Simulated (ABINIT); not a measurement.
# Beyond one shot: Diamond (Fd-3m, 2 atoms a cell)

How far does self-consistency move the gap of Diamond (Fd-3m, 2 atoms a cell)?

Program: ABINIT 10.8.3. Level of theory: LDA and many-body steps on it, plane waves. Results are calculated unless marked as measured.

**What was measured.**

- Gap 5.47 eV: experimental band gap used as input; bulk crystal (quoted in “Enhanced Electron Emission Performance and Air‐Surface Stability in ScO‐Terminated Diamond for Thermionic Energy Converters”, 2024, pmc:11600692).

- Gap 5.5 eV: band gap, experimental literature value; bulk crystal (quoted in “Fermi level pinning by defects can explain the large reported carbon 1s binding energy variations in diamond”, 2019, arxiv:1902.02958).

## Step 1: Set-up

It takes space group Fd-3m (No. 227, cubic). Conventional cell: a = 3.567 Å, b = 3.567 Å, c = 3.567 Å, α = 90.00°, β = 90.00°, γ = 90.00°. Nearest to C lie 4 C at 1.54 Å.

The cell and positions come from the Crystallography Open Database and are kept as given unless a step says otherwise.

## Step 2: Empty states on the mesh, 6×6×6 mesh, 41 bands

This step: ABINIT 10.8.3; DFT, LDA, plane waves, norm-conserving pseudopotentials.

The sums over transitions need many empty states on a uniform mesh; this step solves for them.

The input, run.abi:

```
acell 3*1.0 Angstrom
rprim 
  -0.000000000000 1.783370000000 1.783370000000
  1.783370000000 0.000000000000 1.783370000000
  1.783370000000 1.783370000000 0.000000000000
ntypat 1
znucl 6
natom 2
typat 1 1
xred 
  -0.000000000000 0.000000000000 -0.000000000000
  0.250000000000 0.250000000000 0.250000000000
pp_dirpath "pseudos"
pseudos "C.upf"
ecut 37
ngkpt 6 6 6
nshiftk 1
shiftk 0 0 0
kptopt 1
chksymbreak 0
irdden 1
istwfk *1
nband 41
prtvol 0
optdriver 6
gwr_task "HDIAGO"
paral_kgb 0
occopt 1
indata_prefix "in"
outdata_prefix "out"
tmpdata_prefix "tmp"
```

Run with:

```bash
> OMP_NUM_THREADS=1 mpirun -n 4 abinit run.abi > log
```

What it wrote:

```text
.Version 10.8.3 of ABINIT. v10.8.2 released Aug 2026.

 Symmetries : space group Fd -3 m (#227); Bravais cF (face-center cubic)
[... echo of the input left out ...]
== DATASET  1 ==================================================================
-   mpi_nproc: 4, omp_nthreads: 1 (-1 if OMP is not activated)

--- !DatasetInfo
iteration_state: {dtset: 1, }
dimensions: {natom: 2, nkpt: 16, mband: 41, nsppol: 1, nspinor: 1, nspden: 1, mpw: 869, }
cutoff_energies: {ecut:  37.0, pawecutdg:  -1.0, }
[...]
Indirect band gap semiconductor
 Fundamental gap:     4.162 (eV)
   VBM:    10.035 (eV) at k: [ 0.0000E+00,  0.0000E+00,  0.0000E+00]
   CBM:    14.197 (eV) at k: [ 3.3333E-01,  3.3333E-01,  0.0000E+00]
 Direct gap:         5.561 (eV) at k: [ 0.0000E+00,  0.0000E+00,  0.0000E+00]

== END DATASET(S) ==============================================================
================================================================================

 -outvars: echo values of variables after computation  --------
           etotal      0.0000000000E+00
            nband          41
             nkpt          16
          spgroup         227
 [... the other variables as echoed above ...]

 Calculation completed.
```

It took 3.1 s on 4 MPI ranks of Intel Xeon Platinum 8488C (Sapphire Rapids), shared host; peak memory 0.39 GiB.

This step gave:

| Property | Result |
| --- | --- |
| gap | 4.162 eV |
| k of the valence top | 0, 0, 0 |
| k of the conduction bottom | 0.3333, 0.3333, 0 |
| least direct gap | 5.561 eV |
| k points computed | 16 |
| lowest point of the top converged band, above the valence top | 87.6755 eV |

On this mesh the gap is 4.162 eV.

The density comes from a self-consistent run that is not shown.

## Step 3: Screening, 6×6×6 mesh, 33 bands, screening to 130.6 eV

The RPA dielectric matrix is built and inverted for each q.

This step: RPA screening on LDA, plane waves, norm-conserving pseudopotentials.

run.abi: that of step 2 with these lines changed.

```diff
@@ -20,10 +20,11 @@
 chksymbreak 0
-irdden 1
 istwfk *1
-nband 41
-prtvol 0
-optdriver 6
-gwr_task "HDIAGO"
-paral_kgb 0
 occopt 1
+irdwfk 1
+optdriver 3
+nband 33
+ecuteps 4.8
+inclvkb 2
+awtr 1
+symchi 1
 indata_prefix "in"
```

What it wrote:

```text
.Version 10.8.3 of ABINIT. v10.8.2 released Aug 2026.

 Symmetries : space group Fd -3 m (#227); Bravais cF (face-center cubic)
[... echo of the input left out ...]
== DATASET  1 ==================================================================
-   mpi_nproc: 4, omp_nthreads: 1 (-1 if OMP is not activated)

--- !DatasetInfo
iteration_state: {dtset: 1, }
dimensions: {natom: 2, nkpt: 16, mband: 33, nsppol: 1, nspinor: 1, nspden: 1, mpw: 869, }
cutoff_energies: {ecut:  37.0, pawecutdg:  -1.0, }
electrons: {nelect:   8.00000000E+00, charge:   0.00000000E+00, occopt:   1.00000000E+00, tsmear:   1.00000000E-02, }

 SCREENING: Calculation of the susceptibility and dielectric matrices

 Based on a program developped by R.W. Godby, V. Olevano, G. Onida, and L. Reining.
 Incorporated in ABINIT by V. Olevano, G.-M. Rignanese, and M. Torrent.
.Using double precision arithmetic ; gwpc =  8

[... cell and pseudopotentials left out ...]
--------------------------------------------------------------------------------

 ==== K-mesh for the wavefunctions ====
 Number of points in the irreducible wedge :    16
[... list of points left out ...]
 Together with 48 symmetry operations and time-reversal symmetry
 yields   216 points in the full Brillouin Zone.

 ==== Q-mesh for the screening function ====
 Number of points in the irreducible wedge :    16
[... list of points left out ...]
 Together with 48 symmetry operations and time-reversal symmetry
 yields   216 points in the full Brillouin Zone.

 setmesh: FFT mesh size selected  =    20x   20x   20
          total number of points  =         8000

 vcoul_init : cutoff-mode = AUXILIARY_FUNCTION
 q-points for optical limit:   1
     1)      0.000010    0.000020    0.000030

- screening: taking advantage of time-reversal symmetry
- Maximum band index for partially occupied states nbvw = 4
- Remaining bands to be divided among processors   nbcw = 29
- Number of bands treated by each node ~7

 Number of electrons calculated from density =    8.0000; Expected =    8.0000
 average of density, n =  0.104505
 r_s =    1.3170
 omega_plasma =   31.1835 [eV]

 calculating chi0 at frequencies [eV] :
  1    0.000000E+00    0.000000E+00
  2    0.000000E+00    3.118352E+01

--------------------------------------------------------------------------------
  q-point number  1        q = ( 0.000000, 0.000000, 0.000000) [r.l.u.]
--------------------------------------------------------------------------------
[... chi0 elements left out ...]
 For q-point:  0.000010 0.000020 0.000030
  dielectric constant =   5.8468
  dielectric constant without local fields =   6.2233

  Average fulfillment of the sum rule on Im[epsilon] for q-point    1 :     72.03  [%]
[... wings left out ...]
  q-point number  2        q = ( 0.166667, 0.000000, 0.000000) [r.l.u.]
--------------------------------------------------------------------------------
[... chi0 elements left out ...]
  Average fulfillment of the sum rule on Im[epsilon] for q-point    2 :     92.18  [%]

 [... 14 further q-points ...]
```

It took 4.1 s on 4 MPI ranks; peak memory 0.39 GiB.

This step gave:

```yaml
eps_infinity_with_local_fields_on_this_mesh_along_the_program_s_q_direction: 5.847
the_same_without_local_fields: 6.223
plasma_frequency: 31.18 eV
plane_waves_in_the_screening_matrix: 51
```

Local fields lower ε∞ by 6 %. On a Γ-centred mesh this coarse the value itself is usually too large, while a short band sum pulls it down.

## Step 4: G0W0

The self-energy is evaluated for the states that the input lists, and the levels follow from it, in one-shot runs by the linearised quasiparticle equation.

This step: G0W0 on LDA, plane waves, norm-conserving pseudopotentials.

run.abi: that of step 3 with these lines changed.

```diff
@@ -23,8 +23,17 @@
 irdwfk 1
-optdriver 3
+optdriver 4
 nband 33
+gwcalctyp 0
+ecutsigx 37
+symsigma 1
+nkptgw 2
+kptgw 
+  0.0000000000 0.0000000000 0.0000000000
+  0.3333333333 0.3333333333 0.0000000000
+bdgw 
+  2 7
+  3 6
 ecuteps 4.8
-inclvkb 2
-awtr 1
-symchi 1
+irdscr 1
+ppmodel 1
 indata_prefix "in"
```

What it wrote:

```text
.Version 10.8.3 of ABINIT. v10.8.2 released Aug 2026.

 Symmetries : space group Fd -3 m (#227); Bravais cF (face-center cubic)
[... echo of the input left out ...]
== DATASET  1 ==================================================================
-   mpi_nproc: 4, omp_nthreads: 1 (-1 if OMP is not activated)

--- !DatasetInfo
iteration_state: {dtset: 1, }
dimensions: {natom: 2, nkpt: 16, mband: 33, nsppol: 1, nspinor: 1, nspden: 1, mpw: 869, }
cutoff_energies: {ecut:  37.0, pawecutdg:  -1.0, }
electrons: {nelect:   8.00000000E+00, charge:   0.00000000E+00, occopt:   1.00000000E+00, tsmear:   1.00000000E-02, }

 SIGMA: Calculation of the GW corrections

 Based on a program developped by R.W. Godby, V. Olevano, G. Onida, and L. Reining.
 Incorporated in ABINIT by V. Olevano, G.-M. Rignanese, and M. Torrent.
.Using double precision arithmetic ; gwpc =  8

[... cell and pseudopotentials left out ...]
--------------------------------------------------------------------------------

 ==== K-mesh for the wavefunctions ====
 Number of points in the irreducible wedge :    16
[... list of points left out ...]
 Together with 48 symmetry operations and time-reversal symmetry
 yields   216 points in the full Brillouin Zone.

 ==== Q-mesh for screening function ====
 Number of points in the irreducible wedge :    16
[... list of points left out ...]
 Together with 48 symmetry operations and time-reversal symmetry
 yields   216 points in the full Brillouin Zone.

 vcoul_init : cutoff-mode = AUXILIARY_FUNCTION
 q-points for optical limit:   1
     1)      0.000010    0.000020    0.000030
 setmesh: FFT mesh size selected  =    32x   32x   32
          total number of points  =        32768

 Number of electrons calculated from density =    8.0000; Expected =    8.0000
 average of density, n =  0.104505
 r_s =    1.3170
 omega_plasma =   31.1835 [eV]

 === KS Band Gaps ===
  >>>> For spin  1
   Minimum direct gap =   5.5609 [eV], located at k-point      :   0.0000  0.0000  0.0000
   Fundamental gap    =   4.1619 [eV], Top of valence bands at :   0.0000  0.0000  0.0000
                                       Bottom of conduction at :   0.3333  0.3333  0.0000
 SIGMA fundamental parameters:
 PLASMON POLE MODEL  1
 number of plane-waves for SigmaX                  869
 number of plane-waves for SigmaC and W             51
 number of plane-waves for wavefunctions           869
 number of bands                                    33
 number of independent spin polarizations            1
 number of spinorial components                      1
 number of k-points in IBZ                          16
 number of q-points in IBZ                          16
 number of symmetry operations                      48
 number of k-points in BZ                          216
 number of q-points in BZ                          216
 number of frequencies for dSigma/dE                 9
 frequency step for dSigma/dE [eV]                0.25
 number of omega for Sigma on real axis              0
 max omega for Sigma on real axis  [eV]           0.00
 zcut for avoiding poles [eV]                     0.10

 EPSILON^-1 parameters (SCR file):
 dimension of the eps^-1 matrix on file             51
 dimension of the eps^-1 matrix used                51
 number of plane-waves for wavefunctions           869
 number of bands                                    33
 number of q-points in IBZ                          16
 number of frequencies                               2
 number of real frequencies                          1
 number of imag frequencies                          1

 matrix elements of self-energy operator (all in [eV])

 Perturbative Calculation

--- !SelfEnergy_ee
iteration_state: {dtset: 1, }
kpoint     : [   0.000,    0.000,    0.000, ]
spin       : 1
KS_gap     :    5.561
QP_gap     :    7.289
Delta_QP_KS:    1.728
data: !SigmaeeData |
     Band     E0 <VxcDFT>   SigX SigC(E0)      Z dSigC/dE  Sig(E)    E-E0       E
        2  10.035 -16.825 -19.311   1.997   0.832  -0.202 -17.231  -0.407   9.628
        3  10.035 -16.825 -19.311   1.997   0.832  -0.202 -17.231  -0.407   9.628
        4  10.035 -16.825 -19.311   1.997   0.832  -0.202 -17.231  -0.407   9.628
        5  15.596 -15.621  -9.487  -4.549   0.833  -0.200 -14.300   1.321  16.917
        6  15.596 -15.621  -9.487  -4.549   0.833  -0.200 -14.300   1.321  16.917
        7  15.596 -15.621  -9.487  -4.549   0.833  -0.200 -14.300   1.321  16.917

--- !SelfEnergy_ee
iteration_state: {dtset: 1, }
kpoint     : [   0.333,    0.333,    0.000, ]
spin       : 1
KS_gap     :    9.488
QP_gap     :   11.203
Delta_QP_KS:    1.715
data: !SigmaeeData |
     Band     E0 <VxcDFT>   SigX SigC(E0)      Z dSigC/dE  Sig(E)    E-E0       E
        3   4.709 -15.944 -20.324   3.444   0.818  -0.223 -16.709  -0.765   3.944
        4   4.709 -15.944 -20.324   3.444   0.818  -0.223 -16.709  -0.765   3.944
        5  14.197 -14.412  -8.811  -4.472   0.841  -0.188 -13.462   0.950  15.147
        6  17.756 -13.422  -7.015  -5.201   0.842  -0.188 -12.407   1.015  18.771

== END DATASET(S) ==============================================================
================================================================================

 -outvars: echo values of variables after computation  --------
           etotal      0.0000000000E+00
            nband          33
             nkpt          16
          spgroup         227
 [... the other variables as echoed above ...]

 Calculation completed.
```

It took 2 s on 4 MPI ranks; peak memory 0.13 GiB.

Numbers from this step:

| Property | Result |
| --- | --- |
| G0W0 gap on the points computed | 5.519 eV |
| starting gap on the mesh | 4.162 eV |
| k of the valence top | 0, 0, 0 |
| k of the conduction bottom | 0.3333, 0.3333, 0 |
| Z at the valence top | 0.832 |
| Z at the conduction bottom | 0.841 |
| least direct G0W0 gap on the computed points | 7.289 eV |

The gap on the mesh goes from 4.16 eV to 5.52 eV, a correction of +1.36 eV.

## Step 5: evGW0, cycle 1

This step: evGW0 on LDA, plane waves, norm-conserving pseudopotentials.

run.abi: that of step 4 with these lines changed.

```diff
@@ -25,12 +25,40 @@
 nband 33
-gwcalctyp 0
+gwcalctyp 10
 ecutsigx 37
 symsigma 1
-nkptgw 2
+nkptgw 16
 kptgw 
   0.0000000000 0.0000000000 0.0000000000
+  0.1666666667 0.0000000000 0.0000000000
+  0.3333333333 0.0000000000 0.0000000000
+  0.5000000000 0.0000000000 0.0000000000
+  0.1666666667 0.1666666667 0.0000000000
+  0.3333333333 0.1666666667 0.0000000000
+  0.5000000000 0.1666666667 0.0000000000
+  -0.3333333333 0.1666666667 0.0000000000
+  -0.1666666667 0.1666666667 0.0000000000
   0.3333333333 0.3333333333 0.0000000000
+  0.5000000000 0.3333333333 0.0000000000
+  -0.3333333333 0.3333333333 0.0000000000
+  0.5000000000 0.5000000000 0.0000000000
+  0.5000000000 0.3333333333 0.1666666667
+  -0.3333333333 0.3333333333 0.1666666667
+  -0.3333333333 0.5000000000 0.1666666667
 bdgw 
-  2 7
-  3 6
+  1 8
+  1 8
+  1 8
+  1 8
+  1 8
+  1 8
+  1 8
+  1 8
+  1 8
+  1 8
+  1 8
+  1 8
+  1 8
+  1 8
+  1 8
+  1 8
 ecuteps 4.8
```

What it wrote:

```text
.Version 10.8.3 of ABINIT. v10.8.2 released Aug 2026.

 Symmetries : space group Fd -3 m (#227); Bravais cF (face-center cubic)
[... echo of the input left out ...]
== DATASET  1 ==================================================================
-   mpi_nproc: 4, omp_nthreads: 1 (-1 if OMP is not activated)

--- !DatasetInfo
iteration_state: {dtset: 1, }
dimensions: {natom: 2, nkpt: 16, mband: 33, nsppol: 1, nspinor: 1, nspden: 1, mpw: 869, }
cutoff_energies: {ecut:  37.0, pawecutdg:  -1.0, }
electrons: {nelect:   8.00000000E+00, charge:   0.00000000E+00, occopt:   1.00000000E+00, tsmear:   1.00000000E-02, }

 SIGMA: Calculation of the GW corrections

 Based on a program developped by R.W. Godby, V. Olevano, G. Onida, and L. Reining.
 Incorporated in ABINIT by V. Olevano, G.-M. Rignanese, and M. Torrent.
.Using double precision arithmetic ; gwpc =  8

[... cell and pseudopotentials left out ...]
--------------------------------------------------------------------------------

 ==== K-mesh for the wavefunctions ====
 Number of points in the irreducible wedge :    16
[... list of points left out ...]
 Together with 48 symmetry operations and time-reversal symmetry
 yields   216 points in the full Brillouin Zone.

 ==== Q-mesh for screening function ====
 Number of points in the irreducible wedge :    16
[... list of points left out ...]
 Together with 48 symmetry operations and time-reversal symmetry
 yields   216 points in the full Brillouin Zone.

 vcoul_init : cutoff-mode = AUXILIARY_FUNCTION
 q-points for optical limit:   1
     1)      0.000010    0.000020    0.000030
 setmesh: FFT mesh size selected  =    32x   32x   32
          total number of points  =        32768

 Number of electrons calculated from density =    8.0000; Expected =    8.0000
[...]
QP_gap     :   16.723
Delta_QP_KS:    2.067
data: !SigmaeeData |
     Band     E_DFT   <VxcDFT>   E(N-1)  <Hhartree>   SigX  SigC[E(N-1)]    Z     dSigC/dE  Sig[E(N)]  DeltaE  E(N)_pert E(N)_diago
[...]
--- !SelfEnergy_ee
iteration_state: {dtset: 1, }
kpoint     : [  -0.333,    0.500,    0.167, ]
spin       : 1
KS_gap     :   16.036
QP_gap     :   18.105
Delta_QP_KS:    2.070
data: !SigmaeeData |
     Band     E_DFT   <VxcDFT>   E(N-1)  <Hhartree>   SigX  SigC[E(N-1)]    Z     dSigC/dE  Sig[E(N)]  DeltaE  E(N)_pert E(N)_diago
[...]
7    24.455   -16.320    24.455    40.775    -7.176    -7.095     0.794    -0.259   -14.693     1.627    26.082    26.504
        8    24.455   -16.320    24.455    40.775    -7.176    -7.095     0.794    -0.259   -14.693     1.627    26.082    26.504

 New Fermi energy :        4.570248E-01 Ha ,    1.243628E+01 eV
 New Exchange energy :    -3.190408E+00 Ha ,   -8.681543E+01 eV

 === QP Band Gaps ===
  >>>> For spin  1
   Minimum direct gap =   7.6353 [eV], located at k-point      :   0.0000  0.0000  0.0000
   Fundamental gap    =   5.7803 [eV], Top of valence bands at :   0.0000  0.0000  0.0000
                                       Bottom of conduction at :   0.3333  0.3333  0.0000

 writing QP data on file : out_QPS

 Convergence of QP corrections
 >>>>> For spin  1 <<<<<
.  kptgw no:  1; Maximum DeltaE = (  -1.360   0.047) for band index:  1
.  kptgw no:  2; Maximum DeltaE = (   1.390  -0.000) for band index:  5
.  kptgw no:  3; Maximum DeltaE = (   1.466  -0.000) for band index:  8
[...]
.  kptgw no: 15; Maximum DeltaE = (   1.564  -0.001) for band index:  8
.  kptgw no: 16; Maximum DeltaE = (   1.627  -0.001) for band index:  7

== END DATASET(S) ==============================================================
================================================================================

 -outvars: echo values of variables after computation  --------
           etotal      0.0000000000E+00
            nband          33
             nkpt          16
          spgroup         227
 [... the other variables as echoed above ...]

 Calculation completed.
```

Elapsed: 19 s, on 4 MPI ranks; peak memory 0.68 GiB.

Numbers from this step:

```yaml
quasiparticle_gap_on_the_mesh: 5.780 eV
gap_of_the_density_functional_on_the_mesh: 4.162 eV
k_of_the_valence_top: 0, 0, 0
k_of_the_conduction_bottom: 0.3333, 0.3333, 0
z_at_the_valence_top: 0.832
z_at_the_conduction_bottom: 0.841
least_direct_quasiparticle_gap_on_the_computed_points: 7.635 eV
```

Against G0W0 in ABINIT (6×6×6 mesh, 33 bands, screening to 130.6 eV, Godby-Needs plasmon pole), the gap moves by +0.261 eV. This first cycle still uses the starting levels; it takes the full correction, at all points of the mesh, and its linearised value is 5.519 eV.

## Step 6: evGW0, cycle 2

The corrected levels of the last cycle go back in.

run.abi: that of step 5 with these lines changed.

```diff
@@ -66,2 +66,3 @@
 ppmodel 1
+irdqps 1
 indata_prefix "in"
```

What it wrote:

```text
.Version 10.8.3 of ABINIT. v10.8.2 released Aug 2026.

 Symmetries : space group Fd -3 m (#227); Bravais cF (face-center cubic)
[... echo of the input left out ...]
== DATASET  1 ==================================================================
-   mpi_nproc: 4, omp_nthreads: 1 (-1 if OMP is not activated)

--- !DatasetInfo
iteration_state: {dtset: 1, }
dimensions: {natom: 2, nkpt: 16, mband: 33, nsppol: 1, nspinor: 1, nspden: 1, mpw: 869, }
cutoff_energies: {ecut:  37.0, pawecutdg:  -1.0, }
[...]
.  kptgw no:  3; Maximum DeltaE = (  -0.114  -0.000) for band index:  6
[...]
.  kptgw no: 15; Maximum DeltaE = (   0.151   0.000) for band index:  1
.  kptgw no: 16; Maximum DeltaE = (  -0.152  -0.001) for band index:  7

== END DATASET(S) ==============================================================
================================================================================

 -outvars: echo values of variables after computation  --------
           etotal      0.0000000000E+00
            nband          33
             nkpt          16
          spgroup         227
 [... the other variables as echoed above ...]

 Calculation completed.
```

The job ended after 19 s (4 MPI ranks; peak memory 0.68 GiB).

Numbers from this step:

```yaml
quasiparticle_gap_on_the_mesh: 5.673 eV
gap_of_the_density_functional_on_the_mesh: 4.162 eV
k_of_the_valence_top: 0, 0, 0
k_of_the_conduction_bottom: 0.3333, 0.3333, 0
least_direct_quasiparticle_gap_on_the_computed_points: 7.468 eV
```

Against the cycle before, the gap moves by −0.107 eV.

(Continued in part 2 of 3.)

[Paths, hosts, dates, memory and timing lines, banners, echoed tables and standing remarks are left out of the program output.]

[Logs are printed without paths, hosts, clocks, repeated set-up lines and the standing remarks that a program may print on its own settings, such as how far it seeks lower states.]

[Runs of the session that timed out or met a known fault of the program may be left out.]

[Hosts, paths, dates, database ids (printed as entryN), source tags and the programs' standing remarks are cut or masked in the printed files.]

[G0W0 gaps are taken among the corrected bands and points alone; a level outside them can change the order at an edge.]

[Where the unnamed code stands beside ABINIT at settings called matched, ABINIT's density can come from a denser mesh and the files from another edition; pairs whose starting gaps differed by over 0.03 eV were left out, so agreement reads better than it is.]
